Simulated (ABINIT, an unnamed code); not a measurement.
# Excitons of PbI2 (P-3m1): kernels and approximations, part 2 of 2

Wanted: excitons and ε₂ of PbI2 (P-3m1).

ABINIT 10.8.3 and the unnamed code; PBE and many-body steps on it, plane waves. Known limits of the many-body steps: not at the basis limit; exchange with frozen shells missing; no spin-orbit coupling; coarse k mesh; bindings not settled in the k mesh.

So far. Step 12 (Empty states on the mesh, 3×3×4 mesh, 29 bands): On this mesh the gap is 2.575 eV.

### 13. Denser, shifted k mesh (3×3×4) (continued)

Mean over the three Cartesian directions of q; broadening 0.15 eV; transition window only. Limits: finite bands, cutoff and mesh; exchange with frozen shells missing; no spin-orbit coupling; coarse k mesh; exciton not shown settled in the k mesh. The ε₂ by photon energy; read off at these points:

```csv
photon energy (eV),BSE,no electron-hole interaction,"Kohn-Sham, no shift"
0.000,0,0,0
0.250,0.0219,0.0167,0.0241
0.500,0.0450,0.0341,0.0495
0.750,0.0706,0.0528,0.0776
1.000,0.100,0.0739,0.110
1.250,0.137,0.0984,0.151
1.500,0.184,0.128,0.203
1.750,0.249,0.166,0.275
2.000,0.345,0.215,0.386
2.250,0.502,0.285,0.588
2.500,0.810,0.393,1.13
2.750,1.64,0.589,1.91
3.000,3.51,1.11,3.46
3.250,7.93,1.88,7.30
3.500,14.1,3.41,12.3
3.700,14.9,5.73,13.4
3.750,14.6,7.06,14.0
4.000,12.2,12.3,14.9
4.200,10.2,13.3,17.2
4.250,10.3,13.9,17.1
4.500,8.35,14.8,13.2
4.700,6.42,17.1,10.7
4.750,6.04,17.1,9.91
5.000,4.60,13.3,7.38
5.250,4.14,10.0,5.85
5.500,3.12,7.46,3.57
5.750,2.65,5.93,2.52
6.000,2.59,3.61,2.19
6.250,2.44,2.54,1.81
6.500,2.38,2.20,1.55
6.750,3.03,1.82,1.79
7.000,3.31,1.55,1.85
7.250,3.54,1.78,2.90
7.500,4.55,1.84,4.5
7.750,5.11,2.85,4.71
7.950,5.12,4.17,3.81
8.000,5.07,4.46,3.49
8.250,4.21,4.72,3.09
8.500,4.01,3.54,2.84
8.750,3.60,3.09,2.11
9.000,2.99,2.87,1.75
```

### 14. First band above the last

run.abi

```
acell 3*1.0 Angstrom
rprim 
  4.554999999978 0.000000000005 0.000000000000
  -2.277499999993 3.944745714217 0.000000000000
  0.000000000000 0.000000000000 6.977000000000
ntypat 2
znucl 82 53
natom 3
typat 1 2 2
xred 
  0.000000000000 0.000000000000 0.000000000000
  0.333333333333 0.666666666667 0.265000000000
  0.666666666667 0.333333333333 0.735000000000
pp_dirpath "pseudos"
pseudos "Pb.upf, I.upf"
ecut 31
ngkpt 3 3 2
nshiftk 1
shiftk 0 0 0
kptopt 1
chksymbreak 0
istwfk *1
occopt 1
irdwfk 1
optdriver 99
bs_calctype 1
mbpt_sciss 0.508 eV
bs_loband 17
nband 17
bs_exchange_term 1
bs_coulomb_term 11
bs_coupling 0
bs_algorithm 1
bs_freq_mesh 0 6 0.05 eV
zcut 0.15 eV
ecuteps 3.6
ecutwfn 15.5
inclvkb 2
irdscr 1
indata_prefix "in"
outdata_prefix "out"
tmpdata_prefix "tmp"
```

Started as:

```console
OMP_NUM_THREADS=1 mpirun -n 4 abinit run.abi > log
```

The run stopped with an error.

The program's words: Wrong number of transitions: my_hsize= 0

The fault put into this input: a window without a filled band.

### 15. The runs together

```
                           run   mesh  transitions  broadening (eV)  direct gap (eV)  lowest state (eV)  binding (eV)  mesh cell's term (eV)  tallest peak (eV)  height
                      excitons  3×3×2          648             0.15            2.729              2.303         0.426                  0.509               3.45    18.5
    triplet (no exchange term)  3×3×2          324             0.15            2.729              2.219         0.510                  0.509                  -       -
           beyond Tamm-Dancoff  3×3×2          324             0.15            2.729              2.300         0.429                  0.509               3.45    17.6
               model screening  3×3×2          648             0.15            2.729                  -             -                  0.518               3.50    16.1
        shifted k mesh (3×3×2)  3×3×2          648             0.15            3.120                  -             -                  0.518               3.40    13.9
denser, shifted k mesh (3×3×4)  3×3×4         1296             0.15            3.084                  -             -                  0.411               3.70    14.9
```

### 16. Outcome

```
excitons                       : lowest state 2.303 eV (not settled in the k mesh)
triplet (no exchange term)     : lowest state 2.219 eV (not settled in the k mesh)
beyond Tamm-Dancoff            : lowest state 2.300 eV (not settled in the k mesh)
model screening                : tallest peak 3.5 eV
shifted k mesh (3×3×2)         : tallest peak 3.4 eV
denser, shifted k mesh (3×3×4) : tallest peak 3.7 eV
```

What this shows: On the 3×3×2 mesh the lowest exciton lies at 2.303 eV, 0.426 eV below the direct gap; one cell of the mesh carries a screened Coulomb term of 0.51 eV by a cubic estimate, rough for this lattice, so this binding is not shown settled. Triplet (no exchange term), against «excitons (3×3×2)»: the lowest state moves by −0.084 eV (keys changed: nband, bs_exchange_term and bs_freq_mesh). Triplets are dark. Beyond Tamm-Dancoff, against «excitons (3×3×2)»: the lowest state stays within 0.01 eV (keys changed: nband, bs_coupling and bs_freq_mesh). Model screening, against «excitons (3×3×2)»: the tallest peak goes from 3.45 eV to 3.50 eV (keys changed: bs_coulomb_term, bs_algorithm, irdscr, mdf_epsinf, irdden, bs_haydock_niter and bs_haydock_tol). Shifted k mesh (3×3×2), against «model screening (3×3×2)»: the tallest peak goes from 3.50 eV to 3.40 eV (keys changed: shiftk, kptopt and ecuteps). Denser, shifted k mesh (3×3×4), against «shifted k mesh (3×3×2)»: the tallest peak goes from 3.40 eV to 3.70 eV (keys changed: ngkpt). For «beyond Tamm-Dancoff» the program prints the energy to 0.01 eV alone, so further digits and smaller shifts mean nothing. A rigid shift treats all transitions alike. In the G0W0 table the openings from the upper filled bands to the empty bands at the same k run from +0.51 to +0.71 eV (median +0.64), where the shift is +0.51 eV, so peaks stand off by such differences. Lines within a few meV of each other can be one level split by numerical noise, or distinct levels. Screening is static and electronic alone, and only transitions inside the band window count. The 3×3×2 mesh is coarse for this cell, which bears on the long-range parts of exchange and screening. Where an edge is built on 6p states of lead, bismuth or thallium, scalar-relativistic gaps usually stand too wide, by a few tenths to over one eV. The norm-conserving file of at least one element keeps a d shell over frozen s and p shells of the same row. Exchange with those shells is missing from the self-energy, an error of 0.3 to 0.9 eV in cases checked, whose sign depends on which edge lies on those atoms. The many-body steps are scalar-relativistic: spin-orbit coupling is not in them.

[Paths, hosts, dates, memory and timing lines, banners, echoed tables and standing remarks are left out of the program output.]

[Logs are printed without paths, hosts, clocks, repeated set-up lines and the standing remarks that a program may print on its own settings, such as how far it seeks lower states.]

[Runs of the session that timed out or met a known fault of the program may be left out.]

[Hosts, paths, dates, database ids (printed as entryN), source tags and the programs' standing remarks are cut or masked in the printed files.]

[G0W0 gaps are taken among the corrected bands and points alone; a level outside them can change the order at an edge.]

[Where the unnamed code stands beside ABINIT at settings called matched, ABINIT's density can come from a denser mesh and the files from another edition; pairs whose starting gaps differed by over 0.03 eV were left out, so agreement reads better than it is.]
